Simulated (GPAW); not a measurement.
# Br K ELNES/XANES of Br (Immm) from DFT, part 3 of 3

How does the Br K edge of Br (Immm) move when the bonds are compressed or stretched?

GPAW 26.7.0; X-ray absorption from dipole matrix elements to empty bands, plane-wave PAW LDA.

So far. Step 4 (Spectrum with XCH, Br atom 1): The energy difference (zero at 13488 eV) isn't read as a photon energy: for so heavy an absorber the terms left out (the hole's spin, the functional's error) amount to tens of eV or more. Step 6 (Spectrum with XCH, Br atom 1): Against the first run the r.m.s. difference is 4 %. The highest intensity below 24 eV goes from 17.4 eV (1.51) to 17.8 eV (1.46).

This is not the structure that solid Br takes at ambient pressure (space group No. 64); it is a model or a phase of other conditions.

## 8. Spectrum with XCH, Br atom 1

Shorter bonds are expected to push antibonding states and scattering resonances up, and longer ones down; the cell is scaled to test that.

Changed against the first core-hole run: volume scale from 1 to 1.03.

Contents of xas.py:

```python
import numpy as np
from ase import Atoms
from ase.parallel import parprint, paropen
from gpaw import GPAW, PW, FermiDirac, Mixer, MixerDif, setup_paths
from gpaw.test import gen
setup_paths.insert(0, '.')
gen('Br', name='fch1s', xcname='LDA', corehole=(1, 0, 1), write_xml=True)
from gpaw.mpi import world
world.barrier()

atoms = Atoms('Br5',
    cell=[[3.89852854, -1.73702798, -3.61341912],
     [-3.89852854, 1.73702798, -3.61341912],
     [5.19803806, 3.47405597, 0]],
    scaled_positions=[[0, 0, 0],
     [0.2, 0.8, 0.2],
     [0.4, 0.6, 0.4],
     [0.6, 0.4, 0.6],
     [0.8, 0.2, 0.8]],
    pbc=True)
atoms.calc = calc = GPAW(legacy_gpaw=True, mode=PW(430, force_complex_dtype=True), xc='LDA', setups={0: 'fch1s'},
    kpts={'size': (5, 5, 5), 'gamma': True}, occupations=FermiDirac(0.1),
    charge=-1, mixer=Mixer(0.1, 5, 50), maxiter=150,
    convergence={'density': 0.0001, 'eigenstates': 1e-6}, txt='scf.txt')
energy = atoms.get_potential_energy() + calc.get_reference_energy()
ef = calc.get_fermi_level()
out = dict(energy=energy, fermi=ef, forces=atoms.get_forces().tolist())
parprint(f'all-electron energy {energy:.4f} eV, Fermi level {ef:.4f} eV')
ev = np.array([[calc.get_eigenvalues(k, s) for k in range(len(calc.get_ibz_k_points()))] for s in range(calc.get_number_of_spins())])
out['homo'], out['lumo'], out['counts'] = ev[ev < ef].max(), ev[ev > ef].min(), sorted(set((ev < ef).sum((0, 2)).tolist()))
out['filled'] = (ev[:, 0] < ef).sum(1).tolist()

from ase.units import Ha
from gpaw.xas import dipole_matrix_elements
nb = int(calc.get_number_of_electrons() / 2) + 100
top, nb = nb, nb + 8 + nb // 12
nscf = calc.fixed_density(kpts={'size': (5, 5, 5), 'gamma': True}, nbands=nb,
    convergence={'bands': top, 'eigenstates': 5e-3}, maxiter=60, txt='nscf.txt')
cell = atoms.cell.array
ops = [cell.T @ U.T @ np.linalg.inv(cell.T) for U in nscf.wfs.kd.symmetry.op_scc]
E = np.arange(-6, 34, 0.1)
fwhm = np.interp(E, [4, 25], [2.52, 3.5])
Y, X, zero, highest = 0, 0, 1e9, 1e9
for spin in range(nscf.get_number_of_spins()):
    wfs = nscf.wfs
    mine = wfs.bd.get_slice()  # this rank's bands
    A = dipole_matrix_elements(wfs.setups[0])
    eps = np.zeros((wfs.kd.nibzkpts, nb))
    d = np.zeros((3, A.shape[1], wfs.kd.nibzkpts, nb), complex)
    for kpt in wfs.kpt_u:
        if kpt.s == spin and 0 in kpt.P_ani:
            eps[kpt.k, mine] = kpt.eps_n * Ha
            d[:, :, kpt.k, mine] = (kpt.weight * wfs.nspins / 2) ** 0.5 * np.inner(A, kpt.P_ani[0])
    world.sum(eps)
    world.sum(d)
    T = np.einsum('amkn,bmkn->abkn', d, d.conj()).real
    T = sum(np.einsum('ai,ijkn,bj->abkn', R, T, R) for R in ops) / len(ops)
    empty = eps > ef
    zero, highest = min(zero, eps[empty].min()), min(highest, eps[:, top - 1].min())
    lines = [(eps, T, empty)] if spin == 0 else lines + [(eps, T, empty)]
for eps, T, empty in lines:
    f = np.einsum('aakn->akn', T).reshape(3, -1)
    x = eps.ravel() - zero
    w = np.interp(x, E, fwhm) / 2.35482
    g = np.exp(-0.5 * ((E[:, None] - x) / w) ** 2) / (w * (2 * np.pi) ** 0.5)
    Y = Y + (f * empty.ravel()) @ g.T
    X = X + (f * ~empty.ravel()) @ g.T
out.update(E=E.round(2).tolist(), xas=Y.tolist(), xes=X.tolist(), zero=zero, valid=highest - zero, nk=len(eps), nb=nb)
for i in range(0, len(E), 10):
    parprint(f'{E[i]:7.2f}', *(f'{v:10.3e}' for v in Y[:, i]))
import json
with paropen('out.json', 'w') as f:
    json.dump(out, f)
```

Started as:

```bash
> OMP_NUM_THREADS=1 mpirun -n 4 gpaw python xas.py
```

Numbers of over 12 decimals in the logs are rounded to 6 here.

Log:

```text
Input parameters:
  charge: -1
  convergence: {density: 0.0001,
                eigenstates: 1e-06}
  kpts: {gamma: True,
         size: (5, 5, 5)}
  maxiter: 150
  mixer: {backend: pulay,
          beta: 0.1,
          method: separate,
          nmaxold: 5,
          weight: 50}
  mode: {ecut: 430.0,
         force_complex_dtype: True,
         name: pw}
  occupations: {fixmagmom: False,
[...]
*p    :     0.274620
*d    :     0.000000
--------------------------------

Diagonalizing with gridspacing h=0.050

state   all-electron     PAW
-------------------------------
4s:      -1.234373    -1.234982
4p:      -0.725380    -0.725911
*d:                   -0.138078
*f:                   -0.016818
-------------------------------
all-electron energy -340584.7029 eV, Fermi level 0.8635 eV
[...]
32.00  7.497e-08  7.142e-08  7.296e-08
  33.00  7.804e-08  7.197e-08  7.224e-08
[key lines of the parts left out:]
Converged after 15 iterations.
Dipole moment: (0.000000, -0.000000, -0.000000) |e|*Ang
Free energy:    -21.409006
Fermi level: 0.86347
```

Elapsed: 83 s, on 4 MPI ranks of Arm Neoverse V1, shared host; peak memory 0.33 GiB; 5.5 min of CPU time.

```tsv
E (eV)	first run	this run
-2.0	0.07	0.08
-1.0	0.38	0.40
0.0	0.93	0.95
1.0	1.20	1.20
2.0	1.06	1.05
3.0	0.85	0.80
4.0	0.49	0.42
5.0	0.22	0.19
6.0	0.32	0.31
7.0	0.69	0.69
8.0	1.09	1.10
9.0	1.29	1.30
10.0	1.18	1.17
11.0	0.91	0.89
12.0	0.74	0.74
13.0	0.81	0.84
14.0	1.02	1.06
15.0	1.24	1.28
16.0	1.40	1.44
17.0	1.50	1.53
18.0	1.49	1.49
19.0	1.38	1.37
20.0	1.28	1.27
21.0	1.23	1.23
22.0	1.21	1.22
23.0	1.22	1.25
24.0	1.26	1.29
25.0	1.29	1.30
26.0	1.29	1.29
27.0	1.27	1.26
28.0	1.24	1.24
29.0	1.23	1.24
30.0	1.23	1.25
31.0	1.23	1.24
32.0	1.22	1.24
```

The scaled spectrum changes by 2 % r.m.s. The highest intensity below 24 eV goes from 17.4 eV (1.51) to 17.2 eV (1.53).

The photon energy of the zero moves by -0.08 eV.

## 9. Supercell without a hole, the energy reference

The cell changes for the next run, so it gets a reference energy of its own.

The cell differs from the one that the last finished run ended in (a 5.592 → 5.646 Å, b 5.592 → 5.646 Å, c 6.252 → 6.312 Å).

Contents of scf.py:

```python
import numpy as np
from ase import Atoms
from ase.parallel import parprint, paropen
from gpaw import GPAW, PW, FermiDirac, Mixer, MixerDif, setup_paths
from gpaw.test import gen
setup_paths.insert(0, '.')
gen('Br', name='nch1s', xcname='LDA', corehole=(1, 0, 0), write_xml=True)
from gpaw.mpi import world
world.barrier()

atoms = Atoms('Br5',
    cell=[[3.9360167, -1.7537312, -3.64816567],
     [-3.9360167, 1.7537312, -3.64816567],
     [5.24802226, 3.5074624, 0]],
    scaled_positions=[[0, 0, 0],
     [0.2, 0.8, 0.2],
     [0.4, 0.6, 0.4],
     [0.6, 0.4, 0.6],
     [0.8, 0.2, 0.8]],
    pbc=True)
atoms.calc = calc = GPAW(legacy_gpaw=True, mode=PW(430, force_complex_dtype=True), xc='LDA', setups={0: 'nch1s'},
    kpts={'size': (5, 5, 5), 'gamma': True}, occupations=FermiDirac(0.1),
    charge=0, mixer=Mixer(0.1, 5, 50), maxiter=150,
    convergence={'density': 0.0001, 'eigenstates': 1e-6}, txt='scf.txt')
energy = atoms.get_potential_energy() + calc.get_reference_energy()
ef = calc.get_fermi_level()
out = dict(energy=energy, fermi=ef, forces=atoms.get_forces().tolist())
parprint(f'all-electron energy {energy:.4f} eV, Fermi level {ef:.4f} eV')
ev = np.array([[calc.get_eigenvalues(k, s) for k in range(len(calc.get_ibz_k_points()))] for s in range(calc.get_number_of_spins())])
out['homo'], out['lumo'], out['counts'] = ev[ev < ef].max(), ev[ev > ef].min(), sorted(set((ev < ef).sum((0, 2)).tolist()))
out['filled'] = (ev[:, 0] < ef).sum(1).tolist()
import json
with paropen('out.json', 'w') as f:
    json.dump(out, f)
```

Started as:

```bash
> OMP_NUM_THREADS=1 mpirun -n 4 gpaw python scf.py
```

Log:

```text
Input parameters:
  convergence: {density: 0.0001,
                eigenstates: 1e-06}
  kpts: {gamma: True,
         size: (5, 5, 5)}
  maxiter: 150
  mixer: {backend: pulay,
          beta: 0.1,
          method: separate,
          nmaxold: 5,
          weight: 50}
  mode: {ecut: 430.0,
         force_complex_dtype: True,
         name: pw}
  occupations: {fixmagmom: False,
                name: fermi-dirac,
[...]
4s(2) :    -0.746223     1.280310
*s    :     0.253777
4p(5) :    -0.294109     1.009404
*p    :     0.705891
*d    :     0.000000
--------------------------------

Diagonalizing with gridspacing h=0.050

state   all-electron     PAW
-------------------------------
4s:      -0.746223    -0.746605
4p:      -0.294109    -0.294500
*d:                    0.043415
*f:                    0.075014
-------------------------------
all-electron energy -354072.5419 eV, Fermi level 0.2622 eV
[key lines of the parts left out:]
Converged after 10 iterations.
Dipole moment: (-0.000000, -0.000000, 0.000000) |e|*Ang
Free energy:     -9.890032
Fermi level: 0.26218
```

Elapsed: 12 s, on 4 MPI ranks; peak memory 0.2 GiB; 49 s of CPU time.

Reference energy: -354072.542 eV with the cores included.

## 10. Spectrum with XCH, Br atom 1

Shorter bonds are expected to push antibonding states and scattering resonances up, and longer ones down; the cell is scaled to test that.

Changed against the first core-hole run: volume scale from 1 to 1.06.

Changes to xas.py since step 8:

```diff
@@ -11,5 +11,5 @@
 atoms = Atoms('Br5',
-    cell=[[3.89852854, -1.73702798, -3.61341912],
-     [-3.89852854, 1.73702798, -3.61341912],
-     [5.19803806, 3.47405597, 0]],
+    cell=[[3.9360167, -1.7537312, -3.64816567],
+     [-3.9360167, 1.7537312, -3.64816567],
+     [5.24802226, 3.5074624, 0]],
     scaled_positions=[[0, 0, 0],
@@ -34,3 +34,3 @@
 from gpaw.xas import dipole_matrix_elements
-nb = int(calc.get_number_of_electrons() / 2) + 100
+nb = int(calc.get_number_of_electrons() / 2) + 103
 top, nb = nb, nb + 8 + nb // 12
```

Started as:

```bash
> OMP_NUM_THREADS=1 mpirun -n 4 gpaw python xas.py
```

Log:

```text
Input parameters:
  charge: -1
  convergence: {density: 0.0001,
                eigenstates: 1e-06}
  kpts: {gamma: True,
         size: (5, 5, 5)}
  maxiter: 150
  mixer: {backend: pulay,
          beta: 0.1,
          method: separate,
          nmaxold: 5,
          weight: 50}
  mode: {ecut: 430.0,
         force_complex_dtype: True,
         name: pw}
  occupations: {fixmagmom: False,
[...]
*p    :     0.274620
*d    :     0.000000
--------------------------------

Diagonalizing with gridspacing h=0.050

state   all-electron     PAW
-------------------------------
4s:      -1.234373    -1.234982
4p:      -0.725380    -0.725911
*d:                   -0.138078
*f:                   -0.016818
-------------------------------
all-electron energy -340584.6937 eV, Fermi level 0.5709 eV
[...]
32.00  7.729e-08  7.194e-08  7.306e-08
  33.00  8.156e-08  7.244e-08  7.260e-08
[key lines of the parts left out:]
Converged after 15 iterations.
Dipole moment: (0.000000, -0.000000, 0.000000) |e|*Ang
Free energy:    -21.405242
Fermi level: 0.57088
```

The job ended after 84 s (4 MPI ranks; peak memory 0.34 GiB).

```tsv
E (eV)	first run	this run
-2.0	0.07	0.08
-1.0	0.38	0.40
0.0	0.93	0.95
1.0	1.20	1.20
2.0	1.06	1.05
3.0	0.85	0.77
4.0	0.49	0.37
5.0	0.22	0.16
6.0	0.32	0.29
7.0	0.69	0.67
8.0	1.09	1.10
9.0	1.29	1.31
10.0	1.18	1.17
11.0	0.91	0.88
12.0	0.74	0.74
13.0	0.81	0.86
14.0	1.02	1.10
15.0	1.24	1.32
16.0	1.40	1.47
17.0	1.50	1.55
18.0	1.49	1.49
19.0	1.38	1.37
20.0	1.28	1.27
21.0	1.23	1.24
22.0	1.21	1.24
23.0	1.22	1.27
24.0	1.26	1.30
25.0	1.29	1.31
26.0	1.29	1.28
27.0	1.27	1.26
28.0	1.24	1.25
29.0	1.23	1.26
30.0	1.23	1.26
31.0	1.23	1.26
32.0	1.22	1.27
```

Against the first run the r.m.s. difference is 4 %. The highest intensity below 24 eV goes from 17.4 eV (1.51) to 17.0 eV (1.55).

The photon energy of the zero moves by -0.16 eV.

## 11. The volumes side by side

```tsv
volume	nearest distance (Å)	shift of the zero (eV)	maximum 1 (eV above own zero)	maximum 2 (eV above own zero)	maximum 3 (eV above own zero)	maximum 4 (eV above own zero)
0.94	2.521	+0.17	1.0	9.2	17.8	26.6
1	2.574	+0.00	1.0	9.2	17.4	25.6
1.03	2.599	-0.08	1.0	9.0	17.2	25.0
1.06	2.624	-0.16	1.0	9.0	17.0	24.6
```

The curves, each shifted by its zero's change so that they share one photon-energy axis, counted from the zero at V × 1:

```tsv
E (eV)	V × 0.94	V × 1	V × 1.03	V × 1.06
-2.0	0.05	0.07	0.09	0.11
-1.0	0.30	0.38	0.44	0.48
0.0	0.83	0.93	0.98	1.02
1.0	1.19	1.20	1.19	1.20
2.0	1.08	1.06	1.03	1.01
3.0	0.92	0.85	0.77	0.71
4.0	0.70	0.49	0.39	0.31
5.0	0.36	0.22	0.19	0.16
6.0	0.33	0.32	0.34	0.34
7.0	0.64	0.69	0.72	0.74
8.0	1.03	1.09	1.13	1.15
9.0	1.25	1.29	1.30	1.31
10.0	1.20	1.18	1.15	1.13
11.0	0.97	0.91	0.87	0.85
12.0	0.77	0.74	0.74	0.75
13.0	0.75	0.81	0.85	0.89
14.0	0.91	1.02	1.08	1.13
15.0	1.13	1.24	1.30	1.35
16.0	1.30	1.40	1.45	1.49
17.0	1.42	1.50	1.53	1.55
18.0	1.46	1.49	1.48	1.47
19.0	1.41	1.38	1.36	1.35
20.0	1.30	1.28	1.27	1.27
21.0	1.23	1.23	1.23	1.24
22.0	1.19	1.21	1.23	1.25
23.0	1.17	1.22	1.25	1.28
24.0	1.19	1.26	1.29	1.31
25.0	1.23	1.29	1.30	1.30
26.0	1.28	1.29	1.29	1.28
27.0	1.28	1.27	1.26	1.26
28.0	1.26	1.24	1.24	1.25
29.0	1.23	1.23	1.24	1.26
30.0	1.21	1.23	1.25	1.26
31.0	1.20	1.23	1.24	1.26
32.0	1.19	1.22	1.24	1.27
```

## 12. What came out

```json
{"absorber and edge": "Br K, atom 1 of the ground-state input (counted from 1)", "surroundings": "2 Br at 2.57 Å (linear, site symmetry mmm)", "highest intensity below 24 eV": "17.4 eV above the zero, height 1.51"}
```

What this shows: From V × 0.94 to V × 1.06 the nearest distance grows by 0.103 Å and the zero moves by -0.33 eV. Above their own zero, the maxima move from 1.0 to 1.0 eV, from 9.2 to 9.0 eV, from 17.8 to 17.0 eV and from 26.6 to 24.6 eV. The one highest in energy moves most, in the direction that the rule ΔE·R² ≈ constant for scattering resonances gives. The Br K edge of atom 1, with 2 Br at 2.57 Å (linear, site symmetry mmm), has its highest intensity of the first 24 eV at 17.4 eV above the zero, 1.5 times the mean level of the first 20 eV (Gaussian full width 2.52 eV up to 4 eV, rising linearly to 3.5 eV at 25 eV). At the Br K edge of atom 1 polarisation matters most near 1.2 eV, where the curves differ by 3.3 on this scale. The script folds with a Gaussian, whereas the core hole's own line is a Lorentzian, so the onset is too steep and the first peak too high. The primitive cell holds an odd number of electrons, so a spin-paired run has to come out metallic; that is right for a metal, but some such compounds are magnetic or distorted insulators. The holes are only 5.5 Å apart, so the shape is probably not converged with cell size; no larger cell was run here. Lifetime broadening is put in by hand, and intensities beyond about 20 eV depend on it and on the partial waves. The structure is a computed Materials Project entry and may be a hypothetical form.

[Banner, clock and machine lines of the logs are left out without a mark of their own.]

[Logs are printed without paths, hosts, clocks, repeated set-up lines and the standing remarks that a program may print on its own settings, such as how far it seeks lower states.]

[Hosts, paths, dates, database ids (printed as entryN), source tags and the programs' standing remarks are cut or masked in the printed files.]

[Lists of maxima count a maximum above −3 eV only where it reaches 4 % of the highest in the window and stands out from its surroundings by 2 % of it (1.5 % where it reaches 55 %); shoulders and weaker maxima are passed over, and of the rest the first, up to two pre-edge ones and the few strongest are named.]
